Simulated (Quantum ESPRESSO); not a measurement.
# LiF (Fm-3m): phonons against volume, part 3 of 9

Aim: how the vibrations of LiF shift with volume, and the expansion that follows.

Experimental results on record:
- volume expansion coefficient 99.6 1e-6/K and heat capacity C_P per formula unit 42 J/mol/K near room temperature (given in “High-Throughput Prediction of Finite-Temperature Properties using the Quasi-Harmonic Approximation”, 2016, arXiv:1603.06924)
- volume expansion coefficient 106.5 1e-6/K near room temperature (given in “Descriptors for thermal expansion in solids”, 2017, arXiv:1701.03966)

Quantum ESPRESSO 7.5; DFT PBE+D3(BJ), scalar-relativistic, plane waves, GBRV ultrasoft pseudopotentials.

So far. Step 2 (A first coarse run): The start is under -1.5 GPa at this level and looks like an insulator or semiconductor on this mesh. Step 3 (Finding the static equilibrium): After the last step pw.x solved the final cell once more on a basis chosen for it, which moves the energy without moving the atoms.

### Step 4. Self-consistent run

A tight ground state at this cell gives the energy and pressure of this member.

Input file scf.in:

```
&CONTROL
  calculation = 'scf'
  prefix      = 'x'
  outdir      = './tmp'
  pseudo_dir  = './pseudo'
  tprnfor     = .true.
  tstress     = .true.
/
&SYSTEM
  ibrav           = 0
  nat             = 2
  ntyp            = 2
  ecutwfc         = 45.0
  ecutrho         = 270.0
  occupations     = 'fixed'
  nbnd            = 7
  vdw_corr        = 'grimme-d3'
  dftd3_version   = 4
  dftd3_threebody = .false.
/
&ELECTRONS
  conv_thr         = 1.0d-12
  mixing_beta      = 0.7
  electron_maxstep = 100
/
ATOMIC_SPECIES
 Li      6.9400  Li.upf
 F      18.9984  F.upf
CELL_PARAMETERS angstrom
     0.000000000    1.999043227    1.999043227
     1.999043227    0.000000000    1.999043227
     1.999043227    1.999043227    0.000000000
ATOMIC_POSITIONS crystal
 Li     0.000000000   0.000000000   0.000000000
 F      0.500000000   0.500000000   0.500000000
K_POINTS automatic
 12 12 12 0 0 0
```

The run is started by

```bash
OMP_NUM_THREADS=1 mpirun -n 4 pw.x -nk 4 -in scf.in > scf.out
```

Output:

```text
[banner, memory and clock lines left out]
Program PWSCF v.7.5

     Message from routine setup:
     using ibrav=0 with symmetry is DISCOURAGED, use correct ibrav instead

     G-vector sticks info

     bravais-lattice index     =            0
     lattice parameter (alat)  =       5.3424  a.u.
     unit-cell volume          =     107.8185 (a.u.)^3
     number of atoms/cell      =            2
     number of atomic types    =            2
     number of electrons       =        10.00
     number of Kohn-Sham states=            7
     kinetic-energy cutoff     =      45.0000  Ry
     charge density cutoff     =     270.0000  Ry
     scf convergence threshold =      1.0E-12
     mixing beta               =       0.7000
     number of iterations used =            8  plain     mixing
     Exchange-correlation=  SLA  PW   PBX  PBC
                           (   1   4   3   4   0   0   0)

     celldm(1)=   5.342396  celldm(2)=   0.000000  celldm(3)=   0.000000
     celldm(4)=   0.000000  celldm(5)=   0.000000  celldm(6)=   0.000000

     crystal axes: (cart. coord. in units of alat)
               a(1) = (   0.000000   0.707107   0.707107 )
               a(2) = (   0.707107   0.000000   0.707107 )
               a(3) = (   0.707107   0.707107   0.000000 )

     reciprocal axes: (cart. coord. in units 2 pi/alat)
               b(1) = ( -0.707107  0.707107  0.707107 )
               b(2) = (  0.707107 -0.707107  0.707107 )
               b(3) = (  0.707107  0.707107 -0.707107 )

     PseudoPot. # 1 for Li read from file:
     ./pseudo/Li.upf
     Pseudo is Ultrasoft, Zval =  3.0
     Using radial grid of  751 points,  5 beta functions with:
                l(1) =   0
                l(2) =   0
                l(3) =   0
                l(4) =   1
                l(5) =   1
     Q(r) pseudized with 10 coefficients,  rinner =    1.150   1.150   1.150

     PseudoPot. # 2 for F  read from file:
     ./pseudo/F.upf
     Pseudo is Ultrasoft, Zval =  7.0
     Using radial grid of  799 points,  4 beta functions with:
                l(1) =   0
                l(2) =   0
                l(3) =   1
                l(4) =   1
     Q(r) pseudized with  8 coefficients,  rinner =    0.950   0.950   0.950

     atomic species   valence    mass     pseudopotential
     Li                3.00     6.94000     Li( 1.00)
     F                 7.00    18.99840     F ( 1.00)

     48 Sym. Ops., with inversion, found

   Cartesian axes

     site n.     atom                  positions (alat units)
         1        Li     tau(   1) = (   0.0000000   0.0000000   0.0000000  )
         2        F      tau(   2) = (   0.7071068   0.7071068   0.7071068  )

     DFT-D3 Dispersion Correction (no 3-body):
       Reference C6 values for interpolation:

         atom   Coordination number   C6
         Li         0.000          2326.89
         Li         0.987           170.64
         F          0.000            19.38
         F          0.998            14.27

       Values used:

         atom   Coordination number  R0_AB[au]  C6      C8
         Li        17.019            3.303    170.64  12899.87
         F          5.972            2.173     14.27    244.15

         Molecular C6 ( Ry / a.u.^6 ) =       253.60

     number of k points=    72
                       cart. coord. in units 2pi/alat
        k(    1) = (   0.0000000   0.0000000   0.0000000), wk =   0.0011574
        k(    2) = (   0.0589256   0.0589256  -0.0589256), wk =   0.0092593
        k(    3) = (   0.1178511   0.1178511  -0.1178511), wk =   0.0092593
        k(    4) = (   0.1767767   0.1767767  -0.1767767), wk =   0.0092593
        k(    5) = (   0.2357023   0.2357023  -0.2357023), wk =   0.0092593
        k(    6) = (   0.2946278   0.2946278  -0.2946278), wk =   0.0092593
        k(    7) = (  -0.3535534  -0.3535534   0.3535534), wk =   0.0046296
        k(    8) = (   0.1178511   0.0000000  -0.0000000), wk =   0.0069444
        k(    9) = (   0.1767767   0.0589256  -0.0589256), wk =   0.0277778
        k(   10) = (   0.2357023   0.1178511  -0.1178511), wk =   0.0277778
        k(   11) = (   0.2946278   0.1767767  -0.1767767), wk =   0.0277778
        k(   12) = (   0.3535534   0.2357023  -0.2357023), wk =   0.0277778
        k(   13) = (  -0.2946278  -0.4124790   0.4124790), wk =   0.0277778
        k(   14) = (  -0.2357023  -0.3535534   0.3535534), wk =   0.0277778
        k(   15) = (  -0.1767767  -0.2946278   0.2946278), wk =   0.0277778
        k(   16) = (  -0.1178511  -0.2357023   0.2357023), wk =   0.0277778
[...]
k(   65) = (  -0.2357023  -0.4714045   0.7071068), wk =   0.0277778
        k(   66) = (  -0.1767767  -0.4124790   0.6481812), wk =   0.0555556
        k(   67) = (  -0.1178511  -0.3535534   0.5892557), wk =   0.0277778
        k(   68) = (  -0.1178511  -0.4714045   0.7071068), wk =   0.0277778
        k(   69) = (  -0.0589256  -0.4124790   0.6481812), wk =   0.0555556
        k(   70) = (   0.0000000  -0.3535534   0.5892557), wk =   0.0277778
        k(   71) = (  -0.7071068   0.2357023   0.0000000), wk =   0.0138889
        k(   72) = (  -0.7071068   0.3535534   0.0000000), wk =   0.0069444

     Dense  grid:     7991 G-vectors     FFT dimensions: (  27,  27,  27)

     Smooth grid:     4477 G-vectors     FFT dimensions: (  24,  24,  24)

     Initial potential from superposition of free atoms

     starting charge       9.5493, renormalised to      10.0000
     Starting wfcs are    9 randomized atomic wfcs

     per-process dynamical memory:    16.4 Mb

     Self-consistent Calculation

     iteration #  1     ecut=    45.00 Ry     beta= 0.70
     Davidson diagonalization with overlap
     ethr =  1.00E-02,  avg # of iterations =  3.1

     Threshold (ethr) on eigenvalues was too large:
     Diagonalizing with lowered threshold

     Davidson diagonalization with overlap
     ethr =  2.74E-04,  avg # of iterations =  2.1

     total energy              =     -63.38665214 Ry
     estimated scf accuracy    <       0.02957562 Ry

     iteration #  2     ecut=    45.00 Ry     beta= 0.70
     Davidson diagonalization with overlap
     ethr =  2.96E-04,  avg # of iterations =  2.0

     total energy              =     -63.38899177 Ry
     estimated scf accuracy    <       0.00682228 Ry

     iteration #  3     ecut=    45.00 Ry     beta= 0.70
     Davidson diagonalization with overlap
     ethr =  6.82E-05,  avg # of iterations =  2.1

     total energy              =     -63.39098990 Ry
     estimated scf accuracy    <       0.00121288 Ry

     iteration #  4     ecut=    45.00 Ry     beta= 0.70
     Davidson diagonalization with overlap
[...]
estimated scf accuracy    <          2.2E-11 Ry

     iteration # 10     ecut=    45.00 Ry     beta= 0.70
     Davidson diagonalization with overlap
     ethr =  2.25E-13,  avg # of iterations =  1.9

     total energy              =     -63.39121095 Ry
     estimated scf accuracy    <          1.3E-12 Ry

     iteration # 11     ecut=    45.00 Ry     beta= 0.70
     Davidson diagonalization with overlap
     ethr =  1.00E-13,  avg # of iterations =  1.0

     End of self-consistent calculation

          k = 0.0000 0.0000 0.0000 (   537 PWs)   bands (ev):

   -39.7757 -18.9823   1.0485   1.0485   1.0485  10.3158  25.2946

          k = 0.0589 0.0589-0.0589 (   537 PWs)   bands (ev):

   -39.7714 -18.9545   0.8399   1.0318   1.0318  10.5242  23.0456

          k = 0.1179 0.1179-0.1179 (   552 PWs)   bands (ev):

   -39.7596 -18.8770   0.3068   0.9870   0.9870  11.0306  20.7956

          k = 0.1768 0.1768-0.1768 (   549 PWs)   bands (ev):

   -39.7434 -18.7678  -0.3561   0.9275   0.9275  11.5658  19.1984

          k = 0.2357 0.2357-0.2357 (   555 PWs)   bands (ev):

   -39.7273 -18.6543  -0.9658   0.8697   0.8697  11.8842  18.3493

          k = 0.2946 0.2946-0.2946 (   556 PWs)   bands (ev):

   -39.7155 -18.5682  -1.3873   0.8285   0.8285  11.9553  18.0805

          k =-0.3536-0.3536 0.3536 (   568 PWs)   bands (ev):

   -39.7112 -18.5361  -1.5374   0.8137   0.8137  11.9462  18.0484

          k = 0.1179 0.0000-0.0000 (   540 PWs)   bands (ev):

   -39.7700 -18.9447   0.8622   0.9768   0.9768  10.6050  23.7039

          k = 0.1768 0.0589-0.0589 (   549 PWs)   bands (ev):

   -39.7607 -18.8824   0.4533   0.8988   0.9504  11.0439  21.3946

          k = 0.2357 0.1179-0.1179 (   553 PWs)   bands (ev):

   -39.7461 -18.7815  -0.1637   0.8200   0.8965  11.6203  19.5467

          k = 0.2946 0.1768-0.1768 (   551 PWs)   bands (ev):

   -39.7301 -18.6668  -0.7827   0.7617   0.8090  12.0656  18.4145

          k = 0.3536 0.2357-0.2357 (   547 PWs)   bands (ev):

   -39.7169 -18.5692  -1.2579   0.7124   0.7388  12.2420  17.9384

          k =-0.2946-0.4125 0.4125 (   560 PWs)   bands (ev):

   -39.7101 -18.5179  -1.4916   0.6334   0.7563  12.2545  17.8216

          k =-0.2357-0.3536 0.3536 (   557 PWs)   bands (ev):

   -39.7115 -18.5292  -1.4386   0.5932   0.8093  12.2488  17.8154

          k =-0.1768-0.2946 0.2946 (   551 PWs)   bands (ev):

   -39.7208 -18.5995  -1.1100   0.6032   0.8842  12.1906  17.9822

          k =-0.1179-0.2357 0.2357 (   553 PWs)   bands (ev):

   -39.7354 -18.7067  -0.5734   0.6634   0.9620  11.9157  18.6232

          k =-0.0589-0.1768 0.1768 (   552 PWs)   bands (ev):

[...]
k =-0.0000-0.1179 0.1179 (   547 PWs)   bands (ev):

[...]
k = 0.2357 0.0000-0.0000 (   548 PWs)   bands (ev):

[...]
k = 0.2946 0.0589-0.0589 (   551 PWs)   bands (ev):

[...]
k = 0.3536 0.1179-0.1179 (   556 PWs)   bands (ev):

[...]
k = 0.4125 0.1768-0.1768 (   544 PWs)   bands (ev):

[...]
k =-0.2357-0.4714 0.4714 (   556 PWs)   bands (ev):

[...]
k =-0.1768-0.4125 0.4125 (   555 PWs)   bands (ev):

[...]
k =-0.1179-0.3536 0.3536 (   549 PWs)   bands (ev):

[...]
k =-0.0589-0.2946 0.2946 (   549 PWs)   bands (ev):

[...]
k = 0.0000-0.2357 0.2357 (   554 PWs)   bands (ev):

[...]
k = 0.3536 0.0000 0.0000 (   560 PWs)   bands (ev):

[...]
k = 0.4125 0.0589-0.0589 (   554 PWs)   bands (ev):

[...]
k = 0.4714 0.1179-0.1179 (   547 PWs)   bands (ev):

[...]
k =-0.1768-0.5303 0.5303 (   550 PWs)   bands (ev):

[...]
k =-0.1179-0.4714 0.4714 (   551 PWs)   bands (ev):

[...]
k =-0.0589-0.4125 0.4125 (   547 PWs)   bands (ev):

[...]
k = 0.0000-0.3536 0.3536 (   548 PWs)   bands (ev):

[...]
k = 0.4714 0.0000-0.0000 (   556 PWs)   bands (ev):

[...]
k = 0.5303 0.0589-0.0589 (   549 PWs)   bands (ev):

[...]
k =-0.1179-0.5893 0.5893 (   548 PWs)   bands (ev):

[...]
k =-0.0589-0.5303 0.5303 (   547 PWs)   bands (ev):

[...]
k = 0.5893 0.0000-0.0000 (   556 PWs)   bands (ev):

[...]
k = 0.0000-0.5893 0.5893 (   546 PWs)   bands (ev):

[...]
k =-0.7071 0.0000 0.0000 (   556 PWs)   bands (ev):

[...]
k = 0.2357 0.1179 0.0000 (   554 PWs)   bands (ev):

[...]
k = 0.2946 0.1768-0.0589 (   548 PWs)   bands (ev):

[...]
k = 0.3536 0.2357-0.1179 (   555 PWs)   bands (ev):

[...]
k = 0.3536 0.1179 0.0000 (   549 PWs)   bands (ev):

[...]
k = 0.4125 0.1768-0.0589 (   550 PWs)   bands (ev):

[...]
k = 0.0000-0.2357 0.3536 (   552 PWs)   bands (ev):

[...]
k = 0.4714 0.1179-0.0000 (   547 PWs)   bands (ev):

[...]
k =-0.1179-0.5893 0.7071 (   552 PWs)   bands (ev):

[...]
k =-0.0589-0.5303 0.6482 (   546 PWs)   bands (ev):

[...]
k =-0.0000-0.4714 0.5893 (   540 PWs)   bands (ev):

[...]
k =-0.7071 0.1179-0.0000 (   552 PWs)   bands (ev):

[...]
k =-0.2357-0.4714 0.7071 (   549 PWs)   bands (ev):

   -39.7081 -18.4465  -1.1207  -0.2425   0.5141  14.0334  17.1274

          k =-0.1768-0.4125 0.6482 (   548 PWs)   bands (ev):

   -39.7007 -18.3748  -1.2122  -0.5506   0.4363  14.5782  16.7105

          k =-0.1179-0.3536 0.5893 (   552 PWs)   bands (ev):

   -39.6980 -18.3482  -1.2325  -0.6717   0.4030  14.7576  16.6147

          k =-0.1179-0.4714 0.7071 (   553 PWs)   bands (ev):

   -39.6976 -18.3239  -1.4554  -0.4773   0.2662  15.3651  16.7655

          k =-0.0589-0.4125 0.6482 (   543 PWs)   bands (ev):

   -39.6948 -18.2987  -1.3162  -0.7936   0.2645  15.7751  16.4155

          k = 0.0000-0.3536 0.5893 (   543 PWs)   bands (ev):

   -39.6959 -18.3176  -1.0584  -0.9961   0.3302  15.4550  16.3544

          k =-0.7071 0.2357 0.0000 (   534 PWs)   bands (ev):

   -39.6939 -18.2758  -1.5897  -0.5618   0.1767  16.1281  16.6472

          k =-0.7071 0.3536 0.0000 (   524 PWs)   bands (ev):

   -39.6936 -18.2832  -1.0951  -1.0951   0.2305  16.2870  16.2870

     highest occupied, lowest unoccupied level (ev):     1.0485   10.3158

!    total energy              =     -63.39121095 Ry
     estimated scf accuracy    <          3.2E-13 Ry

     The total energy is the sum of the following terms:
     one-electron contribution =     -26.47650819 Ry
     hartree contribution      =      17.31284186 Ry
     xc contribution           =     -12.94606127 Ry
     ewald contribution        =     -41.25465027 Ry
     DFT-D3 Dispersion         =      -0.02683308 Ry

     convergence has been achieved in  11 iterations

     Forces acting on atoms (cartesian axes, Ry/au):

     atom    1 type  1   force =    -0.00000000    0.00000000    0.00000000
     atom    2 type  2   force =     0.00000000   -0.00000000   -0.00000000

     Total force =     0.000000     Total SCF correction =     0.000000

     Computing stress (Cartesian axis) and pressure

          total   stress  (Ry/bohr**3)                   (kbar)     P=       -0.04
  -0.00000025  -0.00000000  -0.00000000           -0.04       -0.00       -0.00
  -0.00000000  -0.00000025  -0.00000000           -0.00       -0.04       -0.00
  -0.00000000  -0.00000000  -0.00000025           -0.00       -0.00       -0.04

     XML data file, charge density, pseudopotentials, collected wavefunctions
```

It took 2 s on 4 MPI ranks of Arm Neoverse V2, shared host.

On a basis chosen for the relaxed cell the pressure is -0.004 GPa, small enough for phonons.

### Step 5. Ph1.000 field d3hess

Input file d3hess.in:

```
&INPUT
  prefix = 'x'
  outdir = './tmp'
  step   = 0.001
/
```

The run is started by

```bash
d3hess.x -in d3hess.in > d3hess.out
```

Output:

```text
[banner, memory and clock lines left out]
Program d3hess v.7.5

     ./tmp/x.save/

     IMPORTANT: XC functional enforced from input :
     Exchange-correlation= PBE
                           (   1   4   3   4   0   0   0)
     Any further DFT definition will be discarded
     Please, verify this is what you really want

     G-vector sticks info

     Differentiation step:           0.001000000000
     DFT-D3 version:    4
     DFT-D3 threebody: F
     Using a general (and memory consuming) algorithm for any q

 |G(force)| =   4.4349587986723549E-003  supercell gradient
 |G(force)| =   6.8124822555097201E-009  supercell gradient for atoms in the unit cell
 |G(force)| =   6.8124822555097201E-009  unit cell gradient

     Number of images for CN:   10  10  10

     Number of images for VdW:   22  22  22

     DFT-D3 dispersion forces in the unit cell:
     atom    1 type  1   force =    -0.00000000   -0.00000000   -0.00000000
     atom    2 type  2   force =     0.00000000    0.00000000    0.00000000

     Number of cells replicated along each semiaxis:   22  22  22

     Number of cells used for Hessian allocations:   22  22  22
     Number of cells in the supercell (Hessian):     91125
     Number of atoms in the supercell (Hessian):    182250
     Hessian allocation dimensions:   3280500

     Three body terms in DFT-D3 disabled for Hessian calculation
     Displacement step:    1   1  -1

 |G(force)| =   7.8351286690341981E-003  supercell gradient
 |G(force)| =   9.2404114908730921E-008  supercell gradient for atoms in the unit cell
 |G(force)| =   9.2404114908730921E-008  unit cell gradient
     Displacement step:    1   1   1

 |G(force)| =   7.8349963989636211E-003  supercell gradient
 |G(force)| =   8.8212503700476032E-008  supercell gradient for atoms in the unit cell
 |G(force)| =   8.8212503700476032E-008  unit cell gradient
 |H(unit cell)| =   1.7573015066026701E-007
     Displacement step:    1   2  -1

 |G(force)| =   7.8351286690341686E-003  supercell gradient
 |G(force)| =   9.2404114909647649E-008  supercell gradient for atoms in the unit cell
 |G(force)| =   9.2404114909647649E-008  unit cell gradient
     Displacement step:    1   2   1

 |G(force)| =   7.8349963989635830E-003  supercell gradient
 |G(force)| =   8.8212503700368631E-008  supercell gradient for atoms in the unit cell
 |G(force)| =   8.8212503700368631E-008  unit cell gradient
 |H(unit cell)| =   1.7573015066252356E-007
     Displacement step:    1   3  -1

 |G(force)| =   7.8351286690339812E-003  supercell gradient
 |G(force)| =   9.2404114910063608E-008  supercell gradient for atoms in the unit cell
 |G(force)| =   9.2404114910063608E-008  unit cell gradient
     Displacement step:    1   3   1

 |G(force)| =   7.8349963989635500E-003  supercell gradient
 |G(force)| =   8.8212503700958285E-008  supercell gradient for atoms in the unit cell
 |G(force)| =   8.8212503700958285E-008  unit cell gradient
 |H(unit cell)| =   1.7573015066296201E-007
     Displacement step:    2   1  -1

 |G(force)| =   4.4349194004718907E-003  supercell gradient
 |G(force)| =   1.9544223855666815E-008  supercell gradient for atoms in the unit cell
 |G(force)| =   1.9544223855666815E-008  unit cell gradient
     Displacement step:    2   1   1

 |G(force)| =   4.4351062280895519E-003  supercell gradient
 |G(force)| =   2.3735835063663710E-008  supercell gradient for atoms in the unit cell
 |G(force)| =   2.3735835063663710E-008  unit cell gradient
 |H(unit cell)| =   3.8393590972946256E-008
     Displacement step:    2   2  -1

 |G(force)| =   4.4349194004719046E-003  supercell gradient
 |G(force)| =   1.9544223856297322E-008  supercell gradient for atoms in the unit cell
 |G(force)| =   1.9544223856297322E-008  unit cell gradient
     Displacement step:    2   2   1

 |G(force)| =   4.4351062280896195E-003  supercell gradient
 |G(force)| =   2.3735835065109711E-008  supercell gradient for atoms in the unit cell
 |G(force)| =   2.3735835065109711E-008  unit cell gradient
 |H(unit cell)| =   3.8393590972559486E-008
     Displacement step:    2   3  -1

 |G(force)| =   4.4349194004720009E-003  supercell gradient
 |G(force)| =   1.9544223858632161E-008  supercell gradient for atoms in the unit cell
 |G(force)| =   1.9544223858632161E-008  unit cell gradient
     Displacement step:    2   3   1

 |G(force)| =   4.4351062280896603E-003  supercell gradient
 |G(force)| =   2.3735835067141154E-008  supercell gradient for atoms in the unit cell
 |G(force)| =   2.3735835067141154E-008  unit cell gradient
 |H(unit cell)| =   3.8393590976990897E-008

     Writing Hessian on file: ./tmp/x.hess

Note: The following floating-point exceptions are signalling: IEEE_UNDERFLOW_FLAG
```

Run time: 2 s. Hardware: 1 thread.

(Continued in part 4 of 9.)

[Logs are printed without paths, hosts, clocks, repeated set-up lines and the standing remarks that a program may print on its own settings, such as how far it seeks lower states.]

[Hosts, paths, dates, database ids (printed as entryN), source tags and the programs' standing remarks are cut or masked in the printed files.]

[A step with changed settings may run another functional than the one named; its input shows which.]

[Pressures of single members of a volume series are the stress at the run's cutoff; with an incomplete basis they can lie off −dE/dV of the same runs, and they are not shown converged.]
